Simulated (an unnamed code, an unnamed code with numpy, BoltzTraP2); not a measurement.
## Strain and the band edges of Cs2Se

Wanted: volume and shear deformation potentials of Cs2Se, with elastic constants from the same runs. The cell was relaxed beforehand at this level; its volume lies 25.5 % under that of the starting entry.

Calculated with the unnamed code; DFT LDA, scalar-relativistic, plane waves, PAW.

Report form: the programs' logs are mostly left out.

### Step 1. Set-up

It takes space group P-3m1 (No. 164, trigonal). The conventional cell has a = 5.347 Å, b = 5.347 Å, c = 5.231 Å, α = 90.00°, β = 90.00°, γ = 120.00°. Nearest to Cs lie 3 Se at 3.43 Å and 3 Cs at 3.82 Å. Nearest to Se lie 6 Cs at 3.43 Å. Farther neighbours and most contacts between anions are not listed.

### Step 2. Tighter thresholds

The runs that follow take small differences, which need a base closer to rest than an ordinary relaxation gives.

Input file input.yaml:

```yaml
crystal:
  lattice:
    - [5.3466344816, -2.804e-07, 0.0]
    - [-2.673316998, 4.630321426, 0.0]
    - [0.0, 0.0, 5.2306246747]
  atoms:
    - { symbol: Cs, position: [0.6666666667, 0.3333333333, 0.7154329022] }
    - { symbol: Cs, position: [0.3333333333, 0.6666666667, 0.2845670978] }
    - { symbol: Se, position: [0.0, 0.0, 0.0] }
kpoints:
  mp_grid: { grid: [6, 6, 6] }
hamiltonian:
  xc: lda
scf:
  occupations: { method: fixed }
output:
  forces: true
  stress: true
  eigenvalues: true
relax:
  adjacent_minimum: "off"
  f_tol: 0.001
  max_steps: 60
  cell: { stress_tol: 0.01 }
```

Launch:

```sh
dft run input.yaml --threads 2 --pin off --max-ram 5120MiB --backend cpu --events-out ev --progress --plain --runs-dir out
```

Run time: 6.6 s. Hardware: 2 threads of Arm Neoverse V1, shared host; peak memory 0.41 GiB; 13 s of CPU time.

Little changed from the start: no atom moved by 0.005 Å and no cell edge by 0.1 %.

Numbers from this step:

- free energy: -16396.0712 eV
- pressure: -0.005631 GPa
- energy per atom: -5465.3571 eV
- volume per atom: 43.16 Å³
- VBM k: 0.3333, 0.3333, 0
- CBM k: 0, 0, 0
- gap on the ground-state mesh: 1.634 eV
- direct gap on the ground-state mesh: 2.030 eV

### Step 3. Effective masses

Central differences along 13 directions give the curvature at each extremum. Two step lengths are used, which the caption names.

input.yaml, the sections that differ from step 2:

```yaml
scf:
  occupations: { method: gaussian, width: 0.01 }
  n_extra_bands: 9
output:
  eigenvalues: true
  eigenstates:
    kpoints:
      - [0.0, 0.0, 0.0]
      - [0.006807546, -0.003403773, 0.0]
      - [0.0, 0.005895508, 0.0]
      - [0.0, 0.0, 0.006659838]
      - [0.004813662, 0.001761923, 0.0]
      - [0.004813663, -0.006575585, 0.0]
      - [0.004813662, -0.002406831, 0.004709217]
      - [0.004813662, -0.002406831, -0.004709217]
      [... 204 more points cut here ...]
checkpoint:
  read: start.run
  write: ck
  compress: false
  write_wavefunctions: false
  write_every: 100000
# crystal, kpoints, hamiltonian: as in step 2
# relax: removed
```

It took 14 s on 2 threads; peak memory 0.57 GiB.

Numbers from this step:

* gap: 1.634 eV
* least direct gap at the extrema: 2.030 eV

Principal masses from central differences at 0.008 and 0.03 1/Å; none where several bands meet, where no mass tensor could be fitted or where the gap at the point is too small for a parabola. Band extrema:

| band | point | k1 | k2 | k3 | valleys in the zone | degeneracy | E - E_VBM (eV) | direct gap there (eV) | m1 (m_e) | m2 (m_e) | m3 (m_e) | DOS mass of one valley (m_e) | conductivity mass (m_e) | non-parabolicity (1/eV) |
| --- | --- | --- | --- | --- | --- | --- | --- | --- | --- | --- | --- | --- | --- | --- |
| conduction | Γ | 0 | 0 | 0 | 1 | 1 | 1.634 | 2.149 | 0.25 | 0.25 | 0.315 | 0.27 | 0.269 | - |
| conduction | M | 0 | -0.5 | 0 | 3 | 1 | 2.006 | 2.03 | 0.332 | 0.719 | 1.41 | 0.695 | 0.587 | - |
| valence | K | 0.3333 | 0.3333 | 0 | 2 | 1 | 0 | 2.715 | 0.811 | 3.59 | 3.59 | 2.19 | 1.68 | - |
| valence | M | 0 | -0.5 | 0 | 3 | 1 | -0.0246 | 2.03 | - | - | - | - | - | - |

The refined gap is 1.634 eV, within a few meV of the value on the ground-state mesh. Spin–orbit coupling is left out, and with these heavy atoms it can move the edges and change the masses.

### Step 4. Strained cell: uniform, +0.5 %

Uniform scaling of the cell gives the volume potentials and the stiffness against it.

The cell differs from the one that the last finished run ended in (a 5.347 → 5.373 Å, b 5.347 → 5.373 Å, c 5.231 → 5.257 Å).

Input file input.yaml:

```yaml
crystal:
  lattice:
    - [5.373367654, -2.818e-07, 0.0]
    - [-2.686683583, 4.6534730331, 0.0]
    - [0.0, 0.0, 5.2567777981]
  atoms:
    - { symbol: Cs, position: [0.6666666667, 0.3333333333, 0.7154329022] }
    - { symbol: Cs, position: [0.3333333333, 0.6666666667, 0.2845670978] }
    - { symbol: Se, position: [0.0, 0.0, 0.0] }
kpoints:
  mp_grid: { grid: [6, 6, 4] }
hamiltonian:
  xc: lda
scf:
  occupations: { method: gaussian, width: 0.01 }
  n_extra_bands: 6
output:
  forces: true
  stress: true
  eigenvalues: true
  eigenstates:
    kpoints:
      - [0.0, 0.0, 0.0]
      - [0.5, 0.5, 0.0]
      - [0.0, 0.5, 0.0]
      - [0.5, 0.0, 0.0]
      - [0.333333333, 0.333333333, 0.0]
  write_potential: true
  volumetric_format: npy
relax:
  adjacent_minimum: "off"
  f_tol: 0.002
  max_steps: 30
```

It took 8.7 s on 2 threads; peak memory 0.4 GiB; 17 s of CPU time.

Step by step:

| step | energy less that of the first step (eV) | largest force component (eV/Å) |
| --- | --- | --- |
| 1 | 0.0000 | 0.0270 |
| 2 | -0.0003 | 0.0139 |
| 3 | -0.0004 | 0.0001 |
| 4 | -0.0004 | 0.0001 |

The run keeps the 12 symmetry operations that it works with, so distortions that break them were not tested.

The atoms that moved most (Å):

| atom | dx | dy | dz | length |
| --- | --- | --- | --- | --- |
| Cs2 | 0.000 | 0.000 | -0.014 | 0.014 |
| Cs1 | 0.000 | 0.000 | 0.014 | 0.014 |

Final coordinates:

```xyz
3
Lattice="5.3734 0.0000 0.0000 -2.6867 4.6535 0.0000 0.0000 0.0000 5.2568" Properties=species:S:1:pos:R:3 pbc="T T T"
Cs    2.6867    1.5512    3.7746
Cs    0.0000    3.1023    1.4822
Se    0.0000    0.0000    0.0000
```

A gap read on the k-mesh alone can miss the band edges.

From the run's Fermi level; bands 1 to 17 are filled. Levels at the listed points:

| k1 | k2 | k3 | band 15 (eV) | band 16 (eV) | band 17 (eV) | band 18 (eV) | band 19 (eV) | band 20 (eV) |
| --- | --- | --- | --- | --- | --- | --- | --- | --- |
| 0 | 0 | 0 | -1.352 | -1.307 | -1.307 | 0.7893 | 2.429 | 3.527 |
| 0.5 | 0.5 | 0 | -1.575 | -1.136 | -0.8115 | 1.24 | 2.749 | 2.769 |
| 0 | 0.5 | 0 | -1.575 | -1.136 | -0.8115 | 1.24 | 2.749 | 2.769 |
| 0.5 | 0 | 0 | -1.575 | -1.136 | -0.8115 | 1.24 | 2.749 | 2.769 |
| 0.3333 | 0.3333 | 0 | -1.172 | -1.172 | -0.7893 | 1.905 | 1.905 | 2.165 |

The pressure is -0.21 GPa.

### Step 5. Strained cell: uniform, -0.5 %

The same strain reversed: the difference of the two runs gives the linear term.

The cell differs from the one that the last finished run ended in (a 5.373 → 5.320 Å, b 5.373 → 5.320 Å, c 5.257 → 5.204 Å).

input.yaml: that of step 4 with these lines changed.

```diff
@@ -2,5 +2,5 @@
   lattice:
-    - [5.373367654, -2.818e-07, 0.0]
-    - [-2.686683583, 4.6534730331, 0.0]
-    - [0.0, 0.0, 5.2567777981]
+    - [5.3199013092, -2.79e-07, 0.0]
+    - [-2.659950413, 4.6071698189, 0.0]
+    - [0.0, 0.0, 5.2044715513]
   atoms:
```

Run time: 8.7 s. Hardware: 2 threads; peak memory 0.4 GiB.

The steps of the relaxation:

| step | energy less that of the first step (eV) | largest force component (eV/Å) |
| --- | --- | --- |
| 1 | 0.0000 | 0.0286 |
| 2 | -0.0003 | 0.0135 |
| 3 | -0.0004 | 0.0001 |
| 4 | -0.0004 | 0.0001 |

Forces are held to the 12 operations that the run works with; a distortion that breaks them can't arise in this run.

The atoms that moved most (Å):

| atom | dx | dy | dz | length |
| --- | --- | --- | --- | --- |
| Cs1 | 0.000 | 0.000 | -0.013 | 0.013 |
| Cs2 | 0.000 | 0.000 | 0.013 | 0.013 |

Final coordinates:

```xyz
3
Lattice="5.3199 0.0000 0.0000 -2.6600 4.6072 0.0000 0.0000 0.0000 5.2045" Properties=species:S:1:pos:R:3 pbc="T T T"
Cs    2.6600    1.5357    3.7101
Cs    0.0000    3.0714    1.4943
Se    0.0000    0.0000    0.0000
```

From the run's Fermi level; bands 1 to 17 are filled. Levels at the listed points:

| k1 | k2 | k3 | band 15 (eV) | band 16 (eV) | band 17 (eV) | band 18 (eV) | band 19 (eV) | band 20 (eV) |
| --- | --- | --- | --- | --- | --- | --- | --- | --- |
| 0 | 0 | 0 | -1.425 | -1.359 | -1.359 | 0.8455 | 2.408 | 3.489 |
| 0.5 | 0.5 | 0 | -1.634 | -1.201 | -0.8728 | 1.135 | 2.813 | 2.84 |
| 0 | 0.5 | 0 | -1.634 | -1.201 | -0.8728 | 1.135 | 2.813 | 2.84 |
| 0.5 | 0 | 0 | -1.634 | -1.201 | -0.8728 | 1.135 | 2.813 | 2.84 |
| 0.3333 | 0.3333 | 0 | -1.218 | -1.218 | -0.8456 | 1.888 | 1.888 | 2.134 |

The pressure is 0.22 GPa.

### Step 6. Strained cell: along x, +0.5 %

A stretch along x gives the potentials and stresses for that axis.

The cell differs from the one that the last finished run ended in (a 5.320 → 5.373 Å, b 5.320 → 5.353 Å, c 5.204 → 5.231 Å).

input.yaml: that of step 5 with these lines changed.

```diff
@@ -2,5 +2,5 @@
   lattice:
-    - [5.3199013092, -2.79e-07, 0.0]
-    - [-2.659950413, 4.6071698189, 0.0]
-    - [0.0, 0.0, 5.2044715513]
+    - [5.373367654, -2.804e-07, 0.0]
+    - [-2.686683583, 4.630321426, 0.0]
+    - [0.0, 0.0, 5.2306246747]
   atoms:
```

Wall time 13 s (2 threads); peak memory 0.44 GiB; 26 s of CPU time.

Hardly anything moved in the relaxation; the energy changed by under 0.2 meV an atom.

From the run's Fermi level; bands 1 to 17 are filled. Levels at the listed points:

```
    k1      k2  k3  band 15 (eV)  band 16 (eV)  band 17 (eV)  band 18 (eV)  band 19 (eV)  band 20 (eV)
     0       0   0        -1.372         -1.33        -1.321        0.8055         2.416         3.515
   0.5     0.5   0        -1.598        -1.157       -0.8314         1.202         2.771         2.791
     0     0.5   0        -1.592         -1.16       -0.8271         1.207         2.776         2.779
   0.5       0   0        -1.598        -1.157       -0.8314         1.202         2.771         2.791
0.3333  0.3333   0        -1.192        -1.187       -0.8055         1.894         1.895         2.159
```

### Step 7. Strained cell: along x, -0.5 %

The opposite sign, so that central differences cancel the even orders.

The cell differs from the one that the last finished run ended in (a 5.373 → 5.320 Å, b 5.353 → 5.340 Å, γ 120.1 → 119.9°).

input.yaml: that of step 6 with these lines changed.

```diff
@@ -2,4 +2,4 @@
   lattice:
-    - [5.373367654, -2.804e-07, 0.0]
-    - [-2.686683583, 4.630321426, 0.0]
+    - [5.3199013092, -2.804e-07, 0.0]
+    - [-2.659950413, 4.630321426, 0.0]
     - [0.0, 0.0, 5.2306246747]
```

The job ended after 13 s (2 threads; peak memory 0.44 GiB).

No atom moved by 0.005 Å in the relaxation.

From the run's Fermi level; bands 1 to 17 are filled. Levels at the listed points:

```
    k1      k2  k3  band 15 (eV)  band 16 (eV)  band 17 (eV)  band 18 (eV)  band 19 (eV)  band 20 (eV)
     0       0   0        -1.404        -1.343        -1.334        0.8285         2.421           3.5
   0.5     0.5   0         -1.61        -1.178       -0.8519         1.174         2.791          2.82
     0     0.5   0        -1.616        -1.175       -0.8564         1.169         2.786         2.832
   0.5       0   0         -1.61        -1.178       -0.8519         1.174         2.791          2.82
0.3333  0.3333   0        -1.202        -1.198       -0.8286         1.901         1.902         2.141
```

### Step 8. Strained cell: along z, +0.5 %

A stretch along z gives the potentials and stresses for that axis.

The cell differs from the one that the last finished run ended in (a 5.320 → 5.347 Å, c 5.231 → 5.257 Å; other edges change by under 0.2 %).

input.yaml: that of step 7 with these lines changed.

```diff
@@ -2,5 +2,5 @@
   lattice:
-    - [5.3199013092, -2.804e-07, 0.0]
-    - [-2.659950413, 4.630321426, 0.0]
-    - [0.0, 0.0, 5.2306246747]
+    - [5.3466344816, -2.804e-07, 0.0]
+    - [-2.673316998, 4.630321426, 0.0]
+    - [0.0, 0.0, 5.2567777981]
   atoms:
```

Wall time 7.1 s (2 threads); peak memory 0.4 GiB.

From the run's Fermi level; bands 1 to 17 are filled. Levels at the listed points:

| k1 | k2 | k3 | band 15 (eV) | band 16 (eV) | band 17 (eV) | band 18 (eV) | band 19 (eV) | band 20 (eV) |
| --- | --- | --- | --- | --- | --- | --- | --- | --- |
| 0 | 0 | 0 | -1.383 | -1.319 | -1.319 | 0.8119 | 2.435 | 3.512 |
| 0.5 | 0.5 | 0 | -1.591 | -1.154 | -0.8345 | 1.209 | 2.766 | 2.807 |
| 0 | 0.5 | 0 | -1.591 | -1.154 | -0.8345 | 1.209 | 2.766 | 2.807 |
| 0.5 | 0 | 0 | -1.591 | -1.154 | -0.8345 | 1.209 | 2.766 | 2.807 |
| 0.3333 | 0.3333 | 0 | -1.182 | -1.182 | -0.812 | 1.913 | 1.913 | 2.147 |

### Step 9. Strained cell: along z, -0.5 %

The cell differs from the one that the last finished run ended in (c 5.257 → 5.204 Å).

input.yaml: that of step 8 with these lines changed.

```diff
@@ -4,3 +4,3 @@
     - [-2.673316998, 4.630321426, 0.0]
-    - [0.0, 0.0, 5.2567777981]
+    - [0.0, 0.0, 5.2044715513]
   atoms:
```

It took 7.1 s on 2 threads; peak memory 0.4 GiB; 14 s of CPU time.

From the run's Fermi level; bands 1 to 17 are filled. Levels at the listed points:

| k1 | k2 | k3 | band 15 (eV) | band 16 (eV) | band 17 (eV) | band 18 (eV) | band 19 (eV) | band 20 (eV) |
| --- | --- | --- | --- | --- | --- | --- | --- | --- |
| 0 | 0 | 0 | -1.392 | -1.345 | -1.345 | 0.822 | 2.403 | 3.504 |
| 0.5 | 0.5 | 0 | -1.617 | -1.181 | -0.8488 | 1.167 | 2.796 | 2.803 |
| 0 | 0.5 | 0 | -1.617 | -1.181 | -0.8488 | 1.167 | 2.796 | 2.803 |
| 0.5 | 0 | 0 | -1.617 | -1.181 | -0.8488 | 1.167 | 2.796 | 2.803 |
| 0.3333 | 0.3333 | 0 | -1.207 | -1.207 | -0.822 | 1.883 | 1.883 | 2.153 |

### Step 10. Deformation potentials

Levels of different cells share no zero. Differences between bands need none; single edges are taken against the potential at the nuclei and a deep semicore band.

This step: DFT LDA, scalar-relativistic, plane waves, PAW (unnamed code with numpy post-processing).

This step gave:

* modulus for uniform scaling (Voigt): 14.2 GPa
* conduction volume potential: -3.521 eV, from the deepest semicore band
* valence volume potential: 0.227 eV, from the deepest semicore band
* longitudinal constants: 31.9, 31.9, 7.7 GPa, along x, y and z of the run's Cartesian frame, ions relaxed
* effective acoustic potentials: 3.5, 1.26 eV, electrons and holes, as the scattering model takes them: the volume part, with a shear part where a uniaxial potential or b and d were obtained; below cubic symmetry the r.m.s. over the strain directions that were run, each counted once
* bulk modulus: 7.7 GPa
* volume deformation potential of the gap: -3.749 eV, dE_gap/dlnV
* pressure coefficient of the gap: 271.1 meV/GPa

Central differences at +-0.005; hydro per unit volume strain; mean over a degenerate set; potential at the nuclei: smooth potential under a Gaussian of 0.2 Å, mean over atoms; neither reference gives absolute potentials. Deformation, by row:

| strain | band | point | kx (Å⁻¹) | ky (Å⁻¹) | kz (Å⁻¹) | dE/d(strain), from the electrostatic potential at the nuclei (eV) | the same from the deepest semicore band (eV) | lowest branch less the mean (eV) | highest branch less the mean (eV) |
| --- | --- | --- | --- | --- | --- | --- | --- | --- | --- |
| hydro | conduction | Γ | 0 | 0 | 0 | -2.74 | -3.521 | - | - |
| hydro | conduction | M | -0.588 | 0.339 | 0 | 2.645 | 1.863 | - | - |
| hydro | valence | K | -0.783 | 0 | 0 | 1.009 | 0.227 | - | - |
| xx | conduction | Γ | 0 | 0 | 0 | -2.5 | -3.557 | - | - |
| xx | conduction | M | -0.588 | 0.339 | 0 | 2.673 | 1.615 | - | - |
| xx | conduction | M | 0 | -0.678 | 0 | 3.577 | 2.52 | - | - |
| xx | valence | K | -0.783 | 0 | 0 | 2.117 | 1.06 | - | - |
| zz | conduction | Γ | 0 | 0 | 0 | -3.226 | -3.443 | - | - |
| zz | conduction | M | -0.588 | 0.339 | 0 | 1.98 | 1.763 | - | - |
| zz | valence | K | -0.783 | 0 | 0 | -1.216 | -1.433 | - | - |

One per cent more volume, by uniform scaling, moves the gap of 1.63 eV by -37 meV.

### Step 11. Results

```
modulus for uniform scaling (Voigt)     : 14.2 GPa
conduction volume potential             : -3.521 eV, from the deepest semicore band
valence volume potential                : 0.227 eV, from the deepest semicore band
longitudinal constants                  : 31.9, 31.9, 7.7 GPa, along x, y and z of the run's Cartesian frame, ions relaxed
effective acoustic potentials           : 3.5, 1.26 eV, electrons and holes, as the scattering model takes them: the volume part, with a shear part where a uniaxial potential or b and d were obtained; below cubic symmetry the r.m.s. over the strain directions that were run, each counted once
bulk modulus                            : 7.7 GPa
volume deformation potential of the gap : -3.749 eV, dE_gap/dlnV
pressure coefficient of the gap         : 271.1 meV/GPa
```

In words: The gap changes by -3.75 eV per unit of uniform volume strain, and by 271 meV per GPa of hydrostatic pressure. Uniform shrinking of the cell opens the gap. Pressure strains the axes unevenly, the soft one most, so the pressure coefficient follows from the strain along each axis and is not the volume potential over the bulk modulus. Differences between bands need no reference. Shifts of a single edge depend on the reference, and neither one used here is absolute. Spin–orbit coupling is left out, which can shift and split bands of the heavier elements. If the crystal is layered, the relaxed spacing and all that follows from it lack the dispersion forces that bind the layers. Below cubic symmetry pressure strains the axes unequally, so the pressure coefficient is built from the potentials along the axes and differs from −a/B.

[Launcher and loader lines and one remark on files are left out of these logs.]

[Logs are printed without paths, hosts, clocks, repeated set-up lines and the standing remarks that a program may print on its own settings, such as how far it seeks lower states.]

[Hosts, paths, dates, database ids (printed as entryN), source tags and the programs' standing remarks are cut or masked in the printed files.]
